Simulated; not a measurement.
# Calculated records

```xyz
6
Lattice="0.000 3.445 3.445 3.445 0.000 3.445 3.445 3.445 0.000" Properties=species:S:1:pos:R:3 pbc="T T T" subject="Magnetic state of ScCo2 from several starts" method="LDA; plane-wave spin-polarised DFT, collinear, default PAW files, self-consistent single point (and 1 further level or step)" program="unnamed code" settings_of_one_run="cutoff 420 eV, 8×8×8 k-mesh, Fermi-Dirac occupations, smearing width 0.05 eV, search for lower states off, start orbitals atoms, PAW set soft 2" cost="2 runs, 2.4 min in all on 4 threads of Arm Neoverse V1, shared host (the runs of this entry)" notes="The program’s warnings: seeded moment not kept. Functional: LDA. The cell is a database entry; whether it is the phase that this substance takes at low temperature was not checked, so the results belong to this structure alone. The program’s own search for lower states was off in the run that this rests on." lowest_state_found="non-magnetic" starts_that_kept_a_moment="0 of 2"
Sc    0.000    0.000    0.000
Sc    1.722    1.722    1.722
Co    4.306    4.306    4.306
Co    4.306    2.584    2.584
Co    2.584    2.584    4.306
Co    2.584    4.306    2.584
```

[Logs and program files are shortened in this print: banners, set-up blocks, solver, clock and traceback lines can be left out without a mark of their own.]

[Logs are printed without paths, hosts, clocks, repeated set-up lines and the standing remarks that a program may print on its own settings, such as how far it seeks lower states.]

[Hosts, paths, dates, database ids (printed as entryN), source tags and the programs' standing remarks are cut or masked in the printed files.]

[Where a cell is said to come from a database of computed structures, the database is the Materials Project.]
